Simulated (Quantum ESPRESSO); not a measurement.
The vibrational modes at Γ computed for TaC, space group Fm-3m.

Computed with Quantum ESPRESSO 7.5: DFT PBE, scalar-relativistic, plane waves, PseudoDojo norm-conserving pseudopotentials. Settings: cutoff 82 Ry, 14×14×14 k-mesh, Marzari-Vanderbilt occupations, smearing width 0.02 Ry, acoustic sum rule “simple”.

The database entry behind the starting cell differs from later determinations by our own check (0.1 to 0.3 % short, probably kX units), so it need not match the best structure at ambient conditions.

Unit eigenvectors of the mass-weighted matrix after the sum rule; no LO-TO term. The modes at Γ (shares of kinetic energy by element, %):

| mode | frequency (cm⁻¹) | symmetry | Ta % | C % |
| --- | --- | --- | --- | --- |
| 1 | 0.0 | acoustic | 94 | 6 |
| 2 | 0.0 | acoustic | 94 | 6 |
| 3 | 0.0 | acoustic | 94 | 6 |
| 4 | 538.2 | T1u | 6 | 94 |
| 5 | 538.2 | T1u | 6 | 94 |
| 6 | 538.2 | T1u | 6 | 94 |

Displacements in mode 5 (538.2 cm⁻¹), the largest set to 1:
```
Ta1  0.00  0.00 -0.07
C2   0.00  0.00  1.00
```

Q: What does this show?

2 atoms give 6 modes, of which three are translations at zero and 3 are optical. In the optical mode the centre of mass rests, so C takes the share M(Ta)/(M(C) + M(Ta)) = 94 % of the kinetic energy. The highest mode in this list at Γ, 538.2 cm⁻¹, is mostly motion of C (94 % of the kinetic energy).

Wall times in the study that this comes from, which may hold more runs than are used here (PBE, TaC, 2 atoms, k-mesh 14×14×14, cutoff 82 Ry), on shared hosts:

| program | run | hardware | wall time |
| --- | --- | --- | --- |
| Quantum ESPRESSO's pw.x | SCF | 4 MPI ranks of Intel Xeon at 2.50GHz (Skylake/Cascade Lake) | 36 s |
| Quantum ESPRESSO's ph.x | phonons by linear response | 4 MPI ranks of Intel Xeon at 2.50GHz (Skylake/Cascade Lake) | 5.2 min |
| Quantum ESPRESSO's dynmat.x | zone-centre modes, IR and Raman | 1 thread of Intel Xeon at 2.50GHz (Skylake/Cascade Lake) | 0.86 s |

Each time is that of one step. Some steps read the files of earlier runs, which need not all be listed here.

[Host names and launcher messages were left out of these logs when they were recorded.]

[Logs are printed without paths, hosts, clocks, repeated set-up lines and the standing remarks that a program may print on its own settings, such as how far it seeks lower states.]

[Hosts, paths, dates, database ids (printed as entryN), source tags and the programs' standing remarks are cut or masked in the printed files.]
